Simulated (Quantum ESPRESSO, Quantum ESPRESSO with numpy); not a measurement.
# What limits the mobility in RbH

Aim: how strongly do carriers in RbH couple to the lattice, and what mobility can be expected? The cell was relaxed beforehand at this level; its volume lies 12.0 % under that of the starting entry.

Calculated with Quantum ESPRESSO 7.5; DFT LDA, scalar-relativistic, plane waves, PseudoDojo norm-conserving pseudopotentials.

Report form: the programs' logs are mostly left out.

The database entry behind the starting cell differs from later determinations by our own check (0.1 to 0.3 % short, probably kX units), so it need not match the best structure at ambient conditions.

### Step 1. The starting structure

It takes space group Fm-3m (No. 225, cubic). Conventional cell: a = 5.786 Å, b = 5.786 Å, c = 5.786 Å, α = 90.00°, β = 90.00°, γ = 90.00°. Rb has 6 H at 2.89 Å nearest. Nearest to H lie 6 Rb at 2.89 Å. Farther neighbours are not listed.

Coordinates:

```cif
data_structure
_symmetry_space_group_name_H-M 'Fm-3m'
_symmetry_Int_Tables_number 225
_cell_length_a 5.7860
_cell_length_b 5.7860
_cell_length_c 5.7860
_cell_angle_alpha 90.000
_cell_angle_beta 90.000
_cell_angle_gamma 90.000
_cell_volume 193.70
loop_
_atom_site_label
_atom_site_type_symbol
_atom_site_symmetry_multiplicity
_atom_site_Wyckoff_symbol
_atom_site_fract_x
_atom_site_fract_y
_atom_site_fract_z
_atom_site_occupancy
Rb1 Rb 4 a 0.00000 0.00000 0.00000 1
H1 H 4 b 0.50000 0.00000 0.00000 1
```

### Step 2. Ground state

The self-consistent density of the unstrained cell, on which its band runs build.

File scf.in:

```
&CONTROL
  calculation = 'scf'
  prefix      = 'x'
  outdir      = './tmp'
  pseudo_dir  = './pseudo'
  tprnfor     = .true.
  tstress     = .true.
/
&SYSTEM
  ibrav       = 0
  nat         = 2
  ntyp        = 2
  ecutwfc     = 74.0
  occupations = 'fixed'
  nbnd        = 7
/
&ELECTRONS
  conv_thr         = 1.0d-12
  mixing_beta      = 0.7
  electron_maxstep = 100
/
ATOMIC_SPECIES
 Rb     85.4678  Rb.upf
 H       1.0080  H.upf
CELL_PARAMETERS angstrom
     0.000000000    2.892979082    2.892979082
     2.892979082    0.000000000    2.892979082
     2.892979082    2.892979082    0.000000000
ATOMIC_POSITIONS crystal
 Rb     0.000000000   0.000000000   0.000000000
 H      0.500000000   0.500000000   0.500000000
K_POINTS automatic
 6 6 6 0 0 0
```

Started as:

```console
> OMP_NUM_THREADS=1 mpirun -n 4 pw.x -nk 4 -in scf.in > scf.out
```

Wall time 3.1 s (4 MPI ranks of Arm Neoverse V1, shared host); peak memory 0.08 GiB.

This step gave:

```
free energy                  : -753.6769 eV
energy per atom              : -376.8385 eV
volume per atom              : 24.21 Å³
pressure                     : -0.003000 GPa
gap on the ground-state mesh : 2.426 eV
```

At this level the gap is 2.43 eV on the k-mesh of the self-consistent run, which can miss the band edges.

### Step 3. Effective masses

The curvature is taken from levels at small steps around each extremum, in 13 directions and at two step lengths.

File bands.in:

```
&CONTROL
  verbosity = 'high'
  calculation = 'bands'
  prefix      = 'x'
  outdir      = './tmp'
  pseudo_dir  = './pseudo'
/
&SYSTEM
  nbnd = 13
  ibrav       = 0
  nat         = 2
  ntyp        = 2
  ecutwfc     = 74.0
  occupations = 'fixed'
/
&ELECTRONS
  diago_full_acc = .true.
  diago_thr_init = 1.0d-9
  conv_thr         = 1.0d-12
  mixing_beta      = 0.7
  electron_maxstep = 100
/
ATOMIC_SPECIES
 Rb     85.4678  Rb.upf
 H       1.0080  H.upf
CELL_PARAMETERS angstrom
     0.000000000    2.892979082    2.892979082
     2.892979082    0.000000000    2.892979082
     2.892979082    2.892979082    0.000000000
ATOMIC_POSITIONS crystal
 Rb     0.000000000   0.000000000   0.000000000
 H      0.500000000   0.500000000   0.500000000
K_POINTS crystal
 106
   0.000000000  0.000000000 -0.500000000 1
   0.000000000  0.018417277 -0.481582723 1
   0.018417277  0.000000000 -0.481582723 1
   0.018417277  0.018417277 -0.500000000 1
   0.013022981  0.013022981 -0.473954037 1
  -0.013022981  0.013022981 -0.500000000 1
   0.013022981  0.026045963 -0.486977019 1
  -0.013022981  0.000000000 -0.486977019 1
      [... 98 more points cut here ...]
```

Started as:

```console
> OMP_NUM_THREADS=1 mpirun -n 4 pw.x -nk 4 -in bands.in > bands.out
```

It took 18 s on 4 MPI ranks; peak memory 0.08 GiB.

This step gave:

- gap: 2.426 eV
- least direct gap at the extrema: 2.426 eV

Principal masses from central differences at 0.008 and 0.03 1/Å; none where several bands meet, where no mass tensor could be fitted or where the gap at the point is too small for a parabola; 0.04 and 0.08 1/Å away from Γ, extrapolated to zero step, since the plane-wave count jumps with k. Band extrema:

```tsv
band	point	k1	k2	k3	valleys in the zone	degeneracy	E - E_VBM (eV)	direct gap there (eV)	m1 (m_e)	m2 (m_e)	m3 (m_e)	DOS mass of one valley (m_e)	conductivity mass (m_e)	non-parabolicity (1/eV)
conduction	L	0	0	-0.5	4	1	2.426	2.426	0.286	0.573	0.573	0.454	0.429	-
valence	L	0	0	-0.5	4	1	0	2.426	0.352	1.35	1.35	0.863	0.695	-
```

The refined gap is 2.426 eV, within a few meV of the value on the ground-state mesh.

### Step 4. Deformation potentials

Levels of different cells share no zero. Differences between bands need none; single edges are taken against the potential at the nuclei and a deep semicore band.

This step: DFT LDA, scalar-relativistic, plane waves, PseudoDojo norm-conserving pseudopotentials (Quantum ESPRESSO with numpy post-processing).

Numbers from this step:

```
bulk modulus                            : 14.8 GPa
conduction volume potential             : 0.912 eV, from the deepest semicore band
valence volume potential                : -0.226 eV, from the deepest semicore band
C11                                     : 35.4 GPa
C12                                     : 4.5 GPa
C44                                     : 7.6 GPa
Ξu of the L valleys                     : -2.131 eV, Herring-Vogt Xi_u of that conduction valley
effective acoustic potentials           : 1.7 eV, electrons, as the scattering model takes them: the volume part, with a shear part where a uniaxial potential or b and d were obtained; below cubic symmetry the r.m.s. over the strain directions that were run, each counted once
volume deformation potential of the gap : 1.138 eV, dE_gap/dlnV
pressure coefficient of the gap         : -76.8 meV/GPa
```

Central differences at +-0.01; hydro per unit volume strain; trig: xy = yz = xz; mean over a degenerate set; potential at the nuclei: smooth potential under a Gaussian of 0.2 Å, mean over atoms; neither reference gives absolute potentials. Deformation, by row:

```tsv
strain	band	point	kx (Å⁻¹)	ky (Å⁻¹)	kz (Å⁻¹)	dE/d(strain), from the electrostatic potential at the nuclei (eV)	the same from the deepest semicore band (eV)	lowest branch less the mean (eV)	highest branch less the mean (eV)
hydro	conduction	L	-0.543	0.543	-0.543	1.075	0.912	-	-
hydro	valence	L	-0.543	0.543	-0.543	-0.063	-0.226	-	-
zz	conduction	L	-0.543	0.543	-0.543	1.076	0.913	-	-
zz	valence	L	-0.543	0.543	-0.543	-0.063	-0.226	-	-
trig	conduction	L	-0.543	0.543	-0.543	1.42	1.426	-	-
trig	conduction	L	-0.543	-0.543	-0.543	-4.263	-4.256	-	-
trig	valence	L	-0.543	0.543	-0.543	1.583	1.59	-	-
trig	valence	L	-0.543	-0.543	-0.543	-4.728	-4.722	-	-
```

One per cent more volume, by uniform scaling, moves the gap of 2.43 eV by +11 meV.

### Step 5. Zone-centre phonons and dielectric response

The response to fields and displacements at Γ gives ε∞, the Born charges and the optical modes.

This step: DFT LDA, scalar-relativistic, plane waves, PseudoDojo norm-conserving pseudopotentials (Quantum ESPRESSO 7.5).

File ph.in:

```
phonons
&INPUTPH
  prefix = 'x'
  outdir = './tmp'
  fildyn = 'g.dyn'
  tr2_ph = 1.0d-16
  epsil  = .true.
/
0.000000000 0.000000000 0.000000000
```

scf.in is that of step 2.

Started as:

```console
> OMP_NUM_THREADS=1 mpirun -n 4 ph.x -nk 4 -in ph.in > ph.out
```

Run time: 34 s. Hardware: 4 MPI ranks; peak memory 0.32 GiB; 2.3 min of CPU time.

This step gave:

| Item | Value |
| --- | --- |
| Γ frequencies | -3.35, -3.35, -3.35, 482.5, 482.5, 482.5 cm⁻¹ (negative: imaginary), no sum rule, no LO-TO term |
| Γ symmetry | T_1u G_15 G_4- I, T_1u G_15 G_4- I, T_1u G_15 G_4- I, T_1u G_15 G_4- I, T_1u G_15 G_4- I, T_1u G_15 G_4- I |

ε∞:

```
3.16 0.00 0.00
0.00 3.16 0.00
0.00 0.00 3.16
```

Born charge (rows field, columns displacement), before the sum rule (e), principal values of the symmetric part by kind of site:

```tsv
atom	atoms with these values	low	middle	high	mean
Rb1	1	1.03	1.03	1.03	1.03
H2	1	-1.03	-1.03	-1.03	-1.03
```

In full for H2:

```
-1.03  0.00  0.00
 0.00 -1.03  0.00
 0.00  0.00 -1.03
```

Normalised displacements of the dynamical-matrix file; no sum rule. The modes at Γ (shares of kinetic energy by element, %):

```tsv
mode	frequency (cm⁻¹)	symmetry	Rb %	H %
1	-3.4	T_1u G_15 G_4- I	99	1
2	-3.4	T_1u G_15 G_4- I	99	1
3	-3.4	T_1u G_15 G_4- I	99	1
4	482.5	T_1u G_15 G_4- I	1	99
5	482.5	T_1u G_15 G_4- I	1	99
6	482.5	T_1u G_15 G_4- I	1	99
```

Displacements in mode 5 (482.5 cm⁻¹), the largest set to 1:
```
Rb1  0.00  0.01  0.01
H2   0.10 -0.82 -1.00
```

The ε∞ is isotropic, 3.16. Mean Born charge (rows field, columns displacement), before the sum rule: Rb1 1.03, H2 -1.03 e.

### Step 6. dynmat.x

The dynamical matrix is diagonalised with the sum rule, and the modes' dipoles give the ionic part of the static constant.

File dynmat.in:

```
&INPUT
  fildyn = 'g.dyn'
  asr    = 'simple'
  fileig = 'dynmat.eig'
  lperm  = .true.
/
```

Started as:

```console
> dynmat.x -in dynmat.in > dynmat.out
```

It took 0.47 s on 1 thread; peak memory 0.32 GiB.

Numbers from this step:

- frequencies: 0, 0, 0, 482.7, 482.7, 482.7 cm⁻¹

Unit eigenvectors of the mass-weighted matrix after the sum rule; no LO-TO term. Modes at Γ, with each element's share of the kinetic energy:

```tsv
mode	frequency (cm⁻¹)	symmetry	Rb %	H %
1	0.0	T_1u G_15 G_4- I	99	1
2	0.0	T_1u G_15 G_4- I	99	1
3	0.0	T_1u G_15 G_4- I	99	1
4	482.7	T_1u G_15 G_4- I	1	99
5	482.7	T_1u G_15 G_4- I	1	99
6	482.7	T_1u G_15 G_4- I	1	99
```

Each mode apart, no LO-TO term. Lines of the infrared spectrum (strongest = 100):

```tsv
position (cm⁻¹)	lines merged	label	IR intensity, relative
483	3	T_1u G_15 G_4- I	100
```

ε₀ (ions relaxed, fixed cell):

```
7.83 0.00 0.00
0.00 7.83 0.00
0.00 0.00 7.83
```

The highest mode in this list at Γ, 482.7 cm⁻¹, is mostly motion of H (99 % of the kinetic energy). The strongest infrared line lies at 483 cm⁻¹ (T_1u G_15 G_4- I).

### Step 7. Zone-centre modes with the field of longitudinal waves

File dynmat.in:

```
&INPUT
  fildyn = 'g.dyn'
  asr    = 'simple'
  fileig = 'dynmat.eig'
  q(1)   = 1.0
  q(2)   = 0.0
  q(3)   = 0.0
/
```

Started as:

```console
> dynmat.x -in dynmat.in > dynmat.out
```

Wall time 0.46 s (1 thread); peak memory 0.32 GiB.

Numbers from this step:

| Item | Value |
| --- | --- |
| frequencies | 0, 0, 0, 482.7, 482.7, 760.4 cm⁻¹ |

### Step 8. Models fed with these numbers

The masses and dielectric data now enter closed formulas: Feynman's polaron for polar coupling, and, with the potentials and the stiffness, relaxation times for acoustic, polar and impurity scattering.

This step: DFT LDA, scalar-relativistic, plane waves, PseudoDojo norm-conserving pseudopotentials (Quantum ESPRESSO with numpy post-processing).

This step gave:

* electron hydrogenic level: 95.2 meV, effective-mass donor or acceptor, conductivity mass and static constant
* electron bohr radius: 9.66 Å
* Fröhlich estimate of the gap shift: -343 meV, zero-point, weak-coupling estimate

Parabolic valleys; elastic rates added, polar scattering with in-scattering (Rode's ladder). Electrons at 300 K, model:

```tsv
n = N_ionised (cm^-3)	mobility (cm²/Vs)	|S| (uV/K)	conductivity (S/cm)	power factor (uW/cm K²)
1.00e15	347	1070	0.0556	0.0636
1.00e16	334	874	0.535	0.408
1.00e17	279	683	4.47	2.09
1.00e18	169	496	27.1	6.65
1.00e19	98.9	294	158	13.7
1.00e20	70.6	105	1130	12.4
```

Isotropic Froehlich model, one effective LO mode; binding, v, w, mass and radius near 0 K, while the mobility takes v and w at 300 K. Polarons, by row:

```tsv
carrier	Froehlich alpha	alpha hw (meV)	Feynman binding energy (meV)	v	w	model mass v²/w² (band masses)	radius (Å)	Hellwarth mobility at 300 K (cm²/Vs)
electron	1.53	144	148	3.13	2.74	1.3	19.1	87.4
hole	2.11	199	206	3.22	2.65	1.47	11.7	34
```

300 K, model. Mobility, electron, mobility against carriers:

```tsv
carriers (cm^-3)	mobility, electron, mobility (cm²/Vs)
1.0e15	347
1.0e16	334
1.0e17	279
1.0e18	169
1.0e19	98.9
1.0e20	70.6
```

Models at n = N_ionised = 1e16 cm^-3; no intervalley or optical deformation scattering. The electron mobility by temperature; values in cm²/Vs:

```tsv
temperature (K)	Hellwarth polaron	acoustic	polar optical	impurity	total
100	49700	24400	6.0e5	6050	3920
150	1880	13300	16100	9620	3220
200	390	8610	2600	13500	1500
300	87.4	4690	384	22100	334
400	43	3050	136	31600	127
500	28.6	2180	71	41800	67.9
700	18.1	1320	33.2	64100	32.2
```

Models at n = N_ionised = 1e16 cm^-3; no intervalley or optical deformation scattering. Table of hole mobility, Hellwarth polaron by temperature:

```tsv
temperature (K)	hole mobility, Hellwarth polaron (cm²/Vs)
100	19500
150	732
200	152
300	34
400	16.7
500	11.1
700	7.09
```

Formulas: α = (e²/4πε₀ħ)(1/ε∞ − 1/ε₀)√(m/2ħω) with the density-of-states mass of one valley; Feynman's variational v and w at temperature (Ōsaka), with Hellwarth's mobility on the conductivity mass; acoustic rate ∝ D² kT g(E)/C; Brooks–Herring impurities; elastic rates added at each energy, and the polar term solved with its in-scattering on Rode's ladder of energies E ± ħω; hydrogenic level 13.6 eV · m/ε₀² on the conductivity mass. The relaxation-time rows were computed again from the same inputs, since a first pass had left out the in-scattering and read low.

The models took:

| Quantity | Value |
| --- | --- |
| masses from | DFT LDA, scalar-relativistic, plane waves, PseudoDojo norm-conserving pseudopotentials  |
| coupling from | DFT LDA, scalar-relativistic, plane waves, PseudoDojo norm-conserving pseudopotentials  |
| ε∞ | 3.157  |
| ε static | 7.832  |
| LO energy | 94.28 meV, effective (Hellwarth-Biaggio B) |
| longitudinal modulus | 29.1 GPa |
| potential reference | deepest semicore band  |
| electron DOS mass | 0.454 m_e, one valley and band |
| electron conductivity mass | 0.429 m_e |
| electron valleys or bands | 4  |
| electron deformation potential | 1.7 eV (0.5 at least) |
| hole DOS mass | 0.863 m_e, one valley and band |
| hole conductivity mass | 0.695 m_e |
| hole valleys or bands | 4  |

### Step 9. Outcome

```
electron polaron                           : α = 1.53, binding 148 meV, Hellwarth mobility (polar modes) 87.4 cm²/Vs at 300 K
hole polaron                               : α = 2.11, binding 206 meV, Hellwarth mobility (polar modes) 34 cm²/Vs at 300 K
electron mobility, model, 300 K, 1e17 cm⁻³ : 279 cm²/Vs
electron hydrogenic level                  : 95.2 meV, effective-mass donor or acceptor, conductivity mass and static constant
electron bohr radius                       : 9.66 Å
Fröhlich estimate of the gap shift         : -343 meV, zero-point, weak-coupling estimate
```

What this shows: The relaxation-time mobilities include in-scattering, computed again from the inputs after a first pass without it. Both carriers couple with intermediate strength, and form large polarons of raised mass. No relaxation-time mobility is given for the hole: the acoustic potential that the model takes is near zero in the volume part and holds no shear part. The continuum model cannot tell whether a carrier traps itself on a few atoms, as holes do in many halides and oxides. Two models stand side by side: the polaron model dresses the carrier and counts polar modes alone, while the relaxation-time model keeps the bare mass and adds acoustic and impurity scattering, so their mobilities need not agree. Hellwarth's formula also reads low where kT is well under the phonon energy, by about 3kT/2ħω. For electrons at 300 K and 1e16 cm⁻³ the polar optical scattering limits the model's mobility. These are closed-form models on parabolic, isotropic bands, good for trends. They leave out intervalley, optical deformation and piezoelectric scattering, so where polar coupling is weak the mobilities can be several times too high, for holes up to ten times. Semilocal functionals usually give gaps that are too small, and light masses that are too light along with them. Spin–orbit coupling is left out, which can shift and split bands of the heavier elements.

[Launcher and loader lines and one remark on files are left out of these logs.]

[Logs are printed without paths, hosts, clocks, repeated set-up lines and the standing remarks that a program may print on its own settings, such as how far it seeks lower states.]

[Hosts, paths, dates, database ids (printed as entryN), source tags and the programs' standing remarks are cut or masked in the printed files.]
